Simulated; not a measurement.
**The substitutional impurity Ba_Al in AlN (F-43m) at charge 0**

Aim: the structure, spin and electronic states of Ba_Al in AlN (F-43m) with charge 0. The model is a cell of 54 host atoms with 1 Al taken out and 1 Ba put in.

Program: an electronic-structure code. Level of theory: plane-wave PAW DFT, r2SCAN; relaxation and single points of a defect supercell. Results are calculated unless marked as measured.

## Step 1: The starting structure

The cell holds 54 atoms: 26 Al, 27 N and 1 Ba. Cell: a = 9.269 Å, b = 9.269 Å, c = 9.269 Å, α = 60.0°, β = 60.0°, γ = 60.0°. It derives from AlN (space group F-43m). Nearest the centre at fractional (0.333, 0.667, 0.667): Ba35 at 0.00 Å, N34 at 1.89 Å, N30 at 1.89 Å, N18 at 1.89 Å, N36 at 1.89 Å, Al23 at 3.09 Å, Al31 at 3.09 Å, Al5 at 3.09 Å.

Coordinates:

```xyz
54
Lattice="0.0000 6.5542 6.5542 6.5542 0.0000 6.5542 6.5542 6.5542 0.0000" Properties=species:S:1:pos:R:3 pbc="T T T"
Al    0.0000    0.0000    0.0000
N     1.0924    1.0924    1.0924
Al    2.1847    2.1847    0.0000
N     3.2771    3.2771    1.0924
Al    4.3695    4.3695    0.0000
N     5.4618    5.4618    1.0924
Al    2.1847    0.0000    2.1847
N     3.2771    1.0924    3.2771
Al    4.3695    2.1847    2.1847
N     5.4618    3.2771    3.2771
Al    6.5542    4.3695    2.1847
N     7.6466    5.4618    3.2771
Al    4.3695    0.0000    4.3695
N     5.4618    1.0924    5.4618
Al    6.5542    2.1847    4.3695
N     7.6466    3.2771    5.4618
Al    8.7389    4.3695    4.3695
N     9.8313    5.4618    5.4618
Al    0.0000    2.1847    2.1847
N     1.0924    3.2771    3.2771
Al    2.1847    4.3695    2.1847
N     3.2771    5.4618    3.2771
Al    4.3695    6.5542    2.1847
N     5.4618    7.6466    3.2771
Al    2.1847    2.1847    4.3695
N     3.2771    3.2771    5.4618
Al    4.3695    4.3695    4.3695
N     5.4618    5.4618    5.4618
Al    6.5542    6.5542    4.3695
N     7.6466    7.6466    5.4618
Al    4.3695    2.1847    6.5542
N     5.4618    3.2771    7.6466
Al    6.5542    4.3695    6.5542
N     7.6466    5.4618    7.6466
Ba    8.7389    6.5542    6.5542
N     9.8313    7.6466    7.6466
Al    0.0000    4.3695    4.3695
N     1.0924    5.4618    5.4618
Al    2.1847    6.5542    4.3695
N     3.2771    7.6466    5.4618
Al    4.3695    8.7389    4.3695
N     5.4618    9.8313    5.4618
Al    2.1847    4.3695    6.5542
N     3.2771    5.4618    7.6466
Al    4.3695    6.5542    6.5542
N     5.4618    7.6466    7.6466
Al    6.5542    8.7389    6.5542
N     7.6466    9.8313    7.6466
Al    4.3695    4.3695    8.7389
N     5.4618    5.4618    9.8313
Al    6.5542    6.5542    8.7389
N     7.6466    7.6466    9.8313
Al    8.7389    8.7389    8.7389
N     9.8313    9.8313    9.8313
```

Screening for the image-charge correction: ε∞ = 4.64, ε0 = 8.51, computed on the host (DFPT, PBEsol, on the r2SCAN cell), and a cell off the functional's own equilibrium shifts the ionic part.

The cell's shortest repeat is 9.3 Å.

The run is spin-polarised, with the moment locked to 1 μB.

## Step 2: Geometry, r2SCAN

Random displacements of about 0.05 Å break the site symmetry at the start, so that the relaxation can reach a distorted minimum if there is one. Forces are taken at one point at (¼, ¼, ¼). The electron count is odd, so at least one spin is unpaired; this run locks the moment at 1 μB.

q0_M1.relax/input.yaml

```yaml
crystal:
  lattice:
    - [0.0, 6.55418986, 6.55418986]
    - [6.55418986, 0.0, 6.55418986]
    - [6.55418986, 6.55418986, 0.0]
  atoms:
    - { symbol: Al, position: [0.0, 0.0, 0.0] }
    - { symbol: "N", position: [0.08333333, 0.08333333, 0.08333333] }
    - { symbol: Al, position: [0.0, 0.0, 0.33333333] }
    - { symbol: "N", position: [0.08333333, 0.08333333, 0.41666667] }
    - { symbol: Al, position: [0.0, 0.0, 0.66666667] }
    - { symbol: "N", position: [0.08333333, 0.08333333, 0.75] }
    - { symbol: Al, position: [0.0, 0.33333333, 0.0] }
    - { symbol: "N", position: [0.08333333, 0.41666667, 0.08333333] }
    - { symbol: Al, position: [0.0, 0.33333333, 0.33333333] }
    - { symbol: "N", position: [0.08333333, 0.41666667, 0.41666667] }
    - { symbol: Al, position: [0.0, 0.33333333, 0.66666667] }
    - { symbol: "N", position: [0.08333333, 0.41666667, 0.75] }
    - { symbol: Al, position: [0.0, 0.66666667, 0.0] }
    - { symbol: "N", position: [0.08333333, 0.75, 0.08333333] }
    - { symbol: Al, position: [0.0, 0.66666667, 0.33333333] }
    - { symbol: "N", position: [0.08333333, 0.75, 0.41666667] }
    - { symbol: Al, position: [0.0, 0.66666667, 0.66666667] }
    - { symbol: "N", position: [0.08333333, 0.75, 0.75] }
    - { symbol: Al, position: [0.33333333, 0.0, 0.0] }
    - { symbol: "N", position: [0.41666667, 0.08333333, 0.08333333] }
    - { symbol: Al, position: [0.33333333, 0.0, 0.33333333] }
    - { symbol: "N", position: [0.41666667, 0.08333333, 0.41666667] }
    - { symbol: Al, position: [0.33333333, 0.0, 0.66666667] }
    - { symbol: "N", position: [0.41666667, 0.08333333, 0.75] }
    - { symbol: Al, position: [0.33333333, 0.33333333, 0.0] }
    - { symbol: "N", position: [0.41666667, 0.41666667, 0.08333333] }
    - { symbol: Al, position: [0.33333333, 0.33333333, 0.33333333] }
    - { symbol: "N", position: [0.41666667, 0.41666667, 0.41666667] }
    - { symbol: Al, position: [0.33333333, 0.33333333, 0.66666667] }
    - { symbol: "N", position: [0.41666667, 0.41666667, 0.75] }
    - { symbol: Al, position: [0.33333333, 0.66666667, 0.0] }
    - { symbol: "N", position: [0.41666667, 0.75, 0.08333333] }
    - { symbol: Al, position: [0.33333333, 0.66666667, 0.33333333] }
    - { symbol: "N", position: [0.41666667, 0.75, 0.41666667] }
    - { symbol: Ba, position: [0.33333333, 0.66666667, 0.66666667] }
    - { symbol: "N", position: [0.41666667, 0.75, 0.75] }
    - { symbol: Al, position: [0.66666667, 0.0, 0.0] }
    - { symbol: "N", position: [0.75, 0.08333333, 0.08333333] }
    - { symbol: Al, position: [0.66666667, 0.0, 0.33333333] }
    - { symbol: "N", position: [0.75, 0.08333333, 0.41666667] }
    - { symbol: Al, position: [0.66666667, 0.0, 0.66666667] }
    - { symbol: "N", position: [0.75, 0.08333333, 0.75] }
    - { symbol: Al, position: [0.66666667, 0.33333333, 0.0] }
    - { symbol: "N", position: [0.75, 0.41666667, 0.08333333] }
    - { symbol: Al, position: [0.66666667, 0.33333333, 0.33333333] }
    - { symbol: "N", position: [0.75, 0.41666667, 0.41666667] }
    - { symbol: Al, position: [0.66666667, 0.33333333, 0.66666667] }
    - { symbol: "N", position: [0.75, 0.41666667, 0.75] }
    - { symbol: Al, position: [0.66666667, 0.66666667, 0.0] }
    - { symbol: "N", position: [0.75, 0.75, 0.08333333] }
    - { symbol: Al, position: [0.66666667, 0.66666667, 0.33333333] }
    - { symbol: "N", position: [0.75, 0.75, 0.41666667] }
    - { symbol: Al, position: [0.66666667, 0.66666667, 0.66666667] }
    - { symbol: "N", position: [0.75, 0.75, 0.75] }
  host:
    repeats: [3, 3, 3]
    atoms:
      - { symbol: Al, position: [0.0, 0.0, 0.0] }
      - { symbol: "N", position: [0.25, 0.25, 0.25] }
basis:
  ecutwfc: 500
  xc_grid: 2
hamiltonian:
  xc: r2scan
  pseudopotentials: { kind: paw, paw: { folder: soft_1 } }
kpoints:
  mp_grid: { grid: [1, 1, 1], shift: [0.25, 0.25, 0.25] }
magnetization:
  spin_polarized: true
  initial_magnetization: 1
  spin_locking: { lock_magnetization: hard }
scf:
  occupations: { method: fixed }
  max_iter: 60
output:
  forces: true
  charged_corrections:
    epsilon: 4.64
    static_epsilon: 8.51
    defect_position: [0.333333, 0.666667, 0.666667]
relax:
  f_tol: 0.02
  max_steps: 80
  random_displacement: { amplitude: 0.05, seed: 8278 }
checkpoint:
  write: "../q0_M1.relax.run"
  compress: false
  write_wavefunctions: true
  write_every: 100000
```

The run is started by

```sh
> dft run input.yaml --threads 4 --pin off --max-ram 7536MiB --backend cpu --events-out ev --progress --plain --runs-dir out
```

Numbers of over 12 decimals in the logs are rounded to 6 here.

What it wrote:

```text
[... repeated set-up lines and file paths are left out, and long positions are rounded to six places ...]
Warning: This run holds its total moment fixed (magnetization.spin_locking.lock_magnetization: hard) and mixes its density by anderson or broyden (scf.mixing.algorithm, typed or taken by auto). [...]
Engine: dft, aarch64-unknown-linux-gnu
Pseudopotentials: kind: paw
Pseudopotential: Al, paw, valence charge 3, recommended cutoff 500 eV (meta_gga), soft_1/Al.paw
Pseudopotential: N, paw, valence charge 5, recommended cutoff 500 eV (meta_gga), soft_1/N.paw
Pseudopotential: Ba, paw, valence charge 10, recommended cutoff 500 eV (meta_gga), soft_1/Ba.paw
Functional definition: r2SCAN
  parameter k0 = 0.174
  parameter k1 = 0.065
  parameter a1 = 4.9479
  exchange = r2scan_x(k0 = k0, k1 = k1, a1 = a1)
  correlation = r2scan_c
Crystal: 54 atoms, lattice volume = 563.102 Å³
Basis set: ecut = 500 eV, 14331 PW (Γ), exchange–correlation on 144×144×144 points (8 copies of the dense FFT grid, shifted against one another)
Bands: 166, of which v1, the nominal top of the filled ones, is band 112 counted from 1 (111 counted from 0)
Symmetry: 1 space group operations
k-points: 1
Non-local potential: Al, projectors of the file, l = 0: 2, l = 1: 2, l = 2: 1
Non-local potential: N, projectors of the file, l = 0: 2, l = 1: 2, l = 2: 1
Non-local potential: Ba, projectors of the file, l = 0: 3, l = 1: 2, l = 2: 2, l = 3: 2
PAW form: soft (Blöchl's): semilocal exchange-correlation on the pseudo side does not see the compensation charge
PAW frozen core: Al, regenerated for the run's functional (the file was generated under x = pbe(κ = 0.804, μ = 0.219515), c = pbe(β = 0.066725))
PAW frozen core: N, regenerated for the run's functional (the file was generated under x = pbe(κ = 0.804, μ = 0.219515), c = pbe(β = 0.066725))
PAW frozen core: Ba, regenerated for the run's functional (the file was generated under x = pbe(κ = 0.804, μ = 0.219515), c = pbe(β = 0.066725))
PAW one-centre angular grid: Al, 302 points (default); XC on 160 Gauss nodes
PAW one-centre angular grid: N, 302 points (default); XC on 160 Gauss nodes
PAW one-centre angular grid: Ba, 302 points (default); XC on 160 Gauss nodes
Initial density: superposition of atomic densities (chi_scale 0.1, normalization cell, long waves kept (reshape's long-wave potential 0.14 eV rms))
Starting moments: Σ|m| = 1 μB on 54 of 54 sites
Initial wavefunctions: pseudopotential atomic-orbital guess
Functional: x = r2scan, c = r2scan; τ floored in thin density (d = 2e-4 eV/Å³)
SCF iter   1: F=—  HF=-30506.453009 eV  |F-HF|=—  |Δ(HF+E_count)|=         —  Δρ=7.03e-2 (↑7.03e-2 ↓6.94e-2)  dr2=1.63e2  dr2_τ=3.96e0  dr2_m=1.23e-1  M=1.000 μB ∫|m|=1.011 μB  β_m=1.20  ethr=3.10e-3  ⟨swp⟩=5.0  Hψ=1150  notcnv=0  defer=100
preconditioner: auto → Resta (q_TF=auto, 2.338 Å⁻¹)  ε∞=3.4  [insulator: Δε(μ)=0.088 eV  Ē_g=15.072 eV  n_scr=112 (ndim 8)  ℏωp=23.3 eV  f_vac=0.000  ε∞_Penn≈3.4]
spin=Collinear: Resta preconditioning applied to the charge; magnetization (m = ρ↑ − ρ↓) channel mixes plain (no charge-response kernel on spin).
SCF iter   2: F=—  HF=-30475.535259 eV  |F-HF|=—  |Δ(HF+E_count)|=    3.09e1  Δρ=3.77e-2 (↑3.71e-2 ↓3.77e-2)  dr2=4.37e1  dr2_τ=3.37e-1  dr2_m=2.70e-1  M=1.000 μB ∫|m|=1.243 μB  β_m=1.20  ethr=3.10e-3  ⟨swp⟩=3.0  Hψ=586  notcnv=0  defer=103  κ⁻¹=1.0e0(r=1)
SCF iter   3: F=—  HF=-30469.360945 eV  |F-HF|=—  |Δ(HF+E_count)|=    6.17e0  Δρ=1.93e-2 (↑1.93e-2 ↓1.86e-2)  dr2=5.54e0  dr2_τ=7.27e-2  dr2_m=1.52e-1  M=1.000 μB ∫|m|=1.343 μB  β_m=1.20  ethr=3.10e-3  ⟨swp⟩=3.0  Hψ=585  notcnv=0  defer=104  κ⁻¹=9.9e-2(r=2)
SCF iter   4: F=—  HF=-30470.004564 eV  |F-HF|=—  |Δ(HF+E_count)|=   6.44e-1  Δρ=1.29e-2 (↑1.29e-2 ↓1.28e-2)  dr2=1.95e0  dr2_τ=2.75e-2  dr2_m=3.78e-3  M=1.000 μB ∫|m|=1.214 μB  β_m=1.20  ethr=2.49e-3  ⟨swp⟩=2.0  Hψ=353  notcnv=0  defer=104  κ⁻¹=9.6e-3(r=3)
SCF iter   5: F=—  HF=-30470.155439 eV  |F-HF|=—  |Δ(HF+E_count)|=   1.51e-1  Δρ=4.71e-3 (↑4.61e-3 ↓4.71e-3)  dr2=2.65e-1  dr2_τ=4.55e-3  dr2_m=3.27e-3  M=1.000 μB ∫|m|=1.172 μB  β_m=1.20  ethr=8.75e-4  ⟨swp⟩=2.0  Hψ=349  notcnv=0  defer=105  κ⁻¹=2.8e-3(r=4)
SCF iter   6: F=—  HF=-30470.198026 eV  |F-HF|=—  |Δ(HF+E_count)|=   4.26e-2  Δρ=1.30e-3 (↑1.30e-3 ↓1.19e-3)  dr2=2.74e-2  dr2_τ=3.75e-4  dr2_m=1.03e-3  M=1.000 μB ∫|m|=1.166 μB  β_m=1.20  ethr=1.19e-4  ⟨swp⟩=2.0  Hψ=356  notcnv=0  defer=105  κ⁻¹=3.2e-4(r=5)
SCF iter   7: F=—  HF=-30470.203184 eV  |F-HF|=—  |Δ(HF+E_count)|=   5.16e-3  Δρ=6.52e-4 (↑6.22e-4 ↓6.52e-4)  dr2=5.61e-3  dr2_τ=7.95e-5  dr2_m=1.11e-4  M=1.000 μB ∫|m|=1.173 μB  β_m=1.20  ethr=1.23e-5  ⟨swp⟩=3.0  Hψ=461  notcnv=0  defer=105  κ⁻¹=6.5e-5(r=6)
SCF iter   8: F=—  HF=-30470.204205 eV  |F-HF|=—  |Δ(HF+E_count)|=   1.02e-3  Δρ=3.30e-4 (↑3.25e-4 ↓3.30e-4)  dr2=1.31e-3  dr2_τ=2.32e-5  dr2_m=2.17e-5  M=1.000 μB ∫|m|=1.172 μB  β_m=1.20  ethr=2.52e-6  ⟨swp⟩=2.0  Hψ=457  notcnv=0  defer=105  κ⁻¹=7.4e-6(r=7)
SCF iter   9: F=—  HF=-30470.204640 eV  |F-HF|=—  |Δ(HF+E_count)|=   4.35e-4  Δρ=1.32e-4 (↑1.32e-4 ↓1.31e-4)  dr2=2.53e-4  dr2_τ=3.02e-6  dr2_m=6.78e-6  M=1.000 μB ∫|m|=1.168 μB  β_m=1.20  ethr=5.89e-7  ⟨swp⟩=2.0  Hψ=459  notcnv=0  defer=105  κ⁻¹=1.4e-6(r=8)
[...]
relax step   6: F+E_penalty+E_count = -30481.30406576 eV  Δ(F+E_penalty+E_count) = +5.492e-2 eV  max|allowed force component| = 8.584e-1 eV/Å  Δτ_max = 0.2000 Å  (9 SCF iters, dr2 threshold 1.71e-5 eV, rejected (line search))
relax step   7: F+E_penalty+E_count = -30481.39955052 eV  Δ(F+E_penalty+E_count) = -4.056e-2 eV  max|allowed force component| = 2.231e-1 eV/Å  Δτ_max = 0.0591 Å  (12 SCF iters, accepted)
relax step   8: F+E_penalty+E_count = -30481.38808405 eV  Δ(F+E_penalty+E_count) = +1.147e-2 eV  max|allowed force component| = 3.115e-1 eV/Å  Δτ_max = 0.0420 Å  (8 SCF iters, dr2 threshold 8.28e-6 eV, rejected (line search))
relax step   9: F+E_penalty+E_count = -30481.40209446 eV  Δ(F+E_penalty+E_count) = -2.544e-3 eV  max|allowed force component| = 4.084e-2 eV/Å  Δτ_max = 0.0204 Å  (11 SCF iters, accepted)
[...]
relax step  10: F+E_penalty+E_count = -30481.40235014 eV  Δ(F+E_penalty+E_count) = -2.557e-4 eV  max|allowed force component| = 9.832e-3 eV/Å  Δτ_max = 0.0041 Å  (8 SCF iters, accepted)
NSCF: frozen V_eff on 1 k-points
the band table was solved once a step of the walk had ended and its energy, with any forces and stress, was formed, with the checks that follow a solve (1904 applications of the Hamiltonian). They found nothing against the state; [...]
iter 1 solved again at ethr=5.46e-12 eV; its pass at ethr=3.10e-3 eV (dr2=1.22e-8 eV) is discarded
SCF iter   1: F=—  HF=-30481.402350 eV  |F-HF|=—  |Δ(HF+E_count)|=         —  Δρ=1.07e-6 (↑8.49e-7 ↓1.07e-6)  dr2=1.22e-8  dr2_τ=3.80e-10  dr2_m=1.15e-9  M=1.000 μB ∫|m|=1.201 μB  β_m=1.20  ethr=5.46e-12  ⟨swp⟩=1.0  Hψ=922  notcnv=0
SCF iter   2: F=-30481.402350 eV  HF=-30481.402350 eV  |F-HF|=3.71e-10  |Δ(HF+E_count)|=   3.86e-9  Δρ=6.99e-7 (↑5.59e-7 ↓6.99e-7)  dr2=6.93e-9  dr2_τ=7.57e-11  dr2_m=1.52e-10  M=1.000 μB ∫|m|=1.201 μB  ethr=5.46e-12  ⟨swp⟩=3.0  Hψ=752  notcnv=0
SCF 11 converged in 2 iterations: F = -30481.402350 eV  dr2 = 6.93e-9
NSCF: frozen V_eff on 1 k-points
the band table was solved once a step of the walk had ended and its energy, with any forces and stress, was formed, with the checks that follow a solve (1285 applications of the Hamiltonian). They found nothing against the state; [...]
SCF converged after 2 iterations
Stability not checked: this state was not tested for a lower state beside it, because the mixer in use, unlike msr1, does not test its closes by its own steps (another_mixer; see scf.mixing.algorithm and scf.lower_state_search)
Magnetization: 1.0000 μB (112.0000 up, 111.0000 down)
Absolute magnetization: 1.2041 μB (∫|ρ↑−ρ↓|, with the PAW one-centre terms)
Spin contamination: 0.0071 ħ² per cell (⟨S²⟩ above its minimum at these occupations)
Per-site moments (μB) at R_I (Å): [(3.751130764721705e-5, 0.779009), (-0.000126582, 0.780574), (4.177270453186862e-5, 0.779265), [... 51 left out ...]
Free energy (F): -30481.402350 eV
Harris-Foulkes:  -30481.402350 eV  (|F-HF|=3.71e-10)
Internal energy: -30481.402350 eV  (E = F + TS)
E sigma→0 (E₀):  -30481.402350 eV
Fermi energy:    8.385331 (↑ 8.385331, ↓ 8.295293) eV
--- Per-component energies (eV) ---
  E_band       = 378.376417
  E_kinetic    = 4433.282157
  E_local      = -5834.091418  (includes V_loc(G=0)·N_el)
  E_nonlocal   = 1268.776192
  E_hartree    = 2172.903376
  E_xc         = -2756.688969
  E_vxc        = -3301.311189  (∫ρ·V_xc dr)
  E_paw        = -21090.052432  (= ΣΔE_a)
  E_vpaw       = -709.546621  (= ΣTr[D̂ρ^β])
  E_aug_tail   = -0.000192  (compensation charges beyond the density's cutoff)
  E_vtau       = 175.460542  (kinetic-family band-sum trace: ∫τ·v_τ [+ j·A + Jᵃ·Aᵃ] dr)
  E_ewald      = -8673.240423
  E_core_change = -2.290641  (= ΣΔE_core)
  E_smearing   = -0.000000  (= −TS)
  E_closure    = -0.000000  (closes the sum)
  Σ components = -30481.402350   (vs F -30481.402350, Δ=0.00e0)
--- Forces (eV/Å), atoms counted from 1 ---
  atom   1  Al     0.00044515    -0.00020548     0.00011159
  atom   2  N     -0.00033505     0.00078094     0.00127547
  [... 2 atoms left out ...]
  atom   5  Al    -0.00810742     0.00265459    -0.00412153
  [... 7 atoms left out ...]
  atom  13  Al    -0.00795712    -0.00391050     0.00214062
  [... 4 atoms left out ...]
  atom  18  N      0.00318489    -0.00427477    -0.00244671
  [... 4 atoms left out ...]
  atom  23  Al     0.00100146    -0.00067059    -0.00016740
  [... 6 atoms left out ...]
  atom  30  N     -0.00742306     0.00085492    -0.00431961
  atom  31  Al    -0.00035736    -0.00071244    -0.00043670
  [... 2 atoms left out ...]
  atom  34  N     -0.00836174    -0.00688528     0.00110040
  atom  35  Ba     0.00716625    -0.00353947    -0.00921703
  atom  36  N     -0.00074659    -0.00137105    -0.00131242
  [... 16 atoms left out ...]
  atom  53  Al     0.00086755     0.00502361     0.00476841
  [... 1 atom left out ...]
  max |Σ_I F_I| component: 3.42e-2 eV/Å
--- Band table (eV) ---
  k-point 0 ↑: bands = ["-17.7568", "-8.5237", "-8.1560", "-7.7192", [... 158 left out ...] "18.6918", "18.6960", "18.7804", "18.8295"]
  k-point 0 ↓: bands = ["-17.6565", "-8.4300", "-7.7833", "-7.6058", [... 158 left out ...] "18.7131", "18.7170", "18.7884", "18.8492"]
--- Relaxed structure (10 steps of the walk, 8 accepted, 0 SCFs on fresh bases) ---
  F+E_penalty+E_count = -30481.40235014 eV   max|allowed force component| = 9.832e-3 eV/Å
  atoms:
    - { symbol: Al, position: [0.000547, -0.001055, -4.736850579691276e-5] }
    - { symbol: N, position: [0.083695, 0.082875, 0.083904] }
    [... 2 atoms left out ...]
    - { symbol: Al, position: [-0.013135, 0.014636, 0.666580] }
    [... 7 atoms left out ...]
    - { symbol: Al, position: [-0.013028, 0.665467, 0.015684] }
    [... 4 atoms left out ...]
    - { symbol: N, position: [0.000714, 0.778389, 0.779617] }
    [... 4 atoms left out ...]
    - { symbol: Al, position: [0.337164, 0.000214, 0.667303] }
    [... 6 atoms left out ...]
    - { symbol: N, position: [0.437701, 0.370374, 0.762297] }
    - { symbol: Al, position: [0.337174, 0.666311, 0.001152] }
    [... 2 atoms left out ...]
    - { symbol: N, position: [0.437999, 0.761406, 0.370913] }
    - { symbol: Ba, position: [0.299298, 0.672941, 0.673206] }
    - { symbol: N, position: [0.431475, 0.761351, 0.762300] }
    [... 16 atoms left out ...]
    - { symbol: Al, position: [0.667696, 0.666229, 0.667213] }
    [... 1 atom left out ...]
```

Wall time 3.5 min (4 threads of Arm Neoverse V1, shared host); peak memory 1.9 GiB; 14 min of CPU time.

Relaxation path:

| step | energy less that of the first step (eV) | largest force component (eV/Å) |
| --- | --- | --- |
| 1 | 0.0000 | 8.6136 |
| 2 | -7.2046 | 4.4224 |
| 3 | -10.4338 | 1.5305 |
| 4 | -10.9840 | 0.7854 |
| 5 | -11.1542 | 0.3204 |
| 6 | -11.0993 | 0.8584 |
| 7 | -11.1948 | 0.2231 |
| 8 | -11.1833 | 0.3115 |
| 9 | -11.1973 | 0.0408 |
| 10 | -11.1976 | 0.0098 |

Relaxation steps 6, 8 were tried and not accepted.

The atoms that moved most (Å, from the sites as typed, ahead of the random displacement, the mean shift of all atoms taken out):

| atom | dx | dy | dz | length |
| --- | --- | --- | --- | --- |
| N18 | 0.382 | -0.348 | -0.350 | 0.624 |
| N34 | -0.223 | -0.161 | 0.220 | 0.352 |
| N30 | -0.221 | 0.218 | -0.160 | 0.349 |
| N36 | 0.157 | 0.177 | 0.177 | 0.296 |
| Ba35 | 0.086 | -0.181 | -0.176 | 0.267 |
| Al17 | 0.004 | -0.097 | -0.097 | 0.137 |
| Al13 | 0.097 | 0.017 | -0.087 | 0.132 |
| Al5 | 0.097 | -0.087 | 0.016 | 0.132 |

The largest force component ends at 0.0098 eV/Å, within the tolerance of 0.02 eV/Å. The energy fell by 11.20 eV, counted from the randomly displaced start.

Neighbours of Ba35 at the end:

| atom | distance (Å) |
| --- | --- |
| N18 | 2.262 |
| N34 | 2.309 |
| N30 | 2.311 |
| N36 | 2.355 |
| Al17 | 2.976 |
| Al5 | 3.039 |
| Al13 | 3.042 |
| Al33 | 3.093 |
| Al29 | 3.096 |
| Al21 | 3.147 |
| Al25 | 3.152 |

[end of part 1 of 2]

[Logs are printed without paths, hosts, clocks, repeated set-up lines and the standing remarks that a program may print on its own settings, such as how far it seeks lower states.]

[Hosts, paths, dates, database ids (printed as entryN), source tags and the programs' standing remarks are cut or masked in the printed files.]

[A defect's name tells the site on which it was built; relaxed atoms can leave that site.]

[For some hosts the program warned that the k-mesh of the response run may be too coarse for force constants and the static dielectric constant; such warnings are not shown here.]
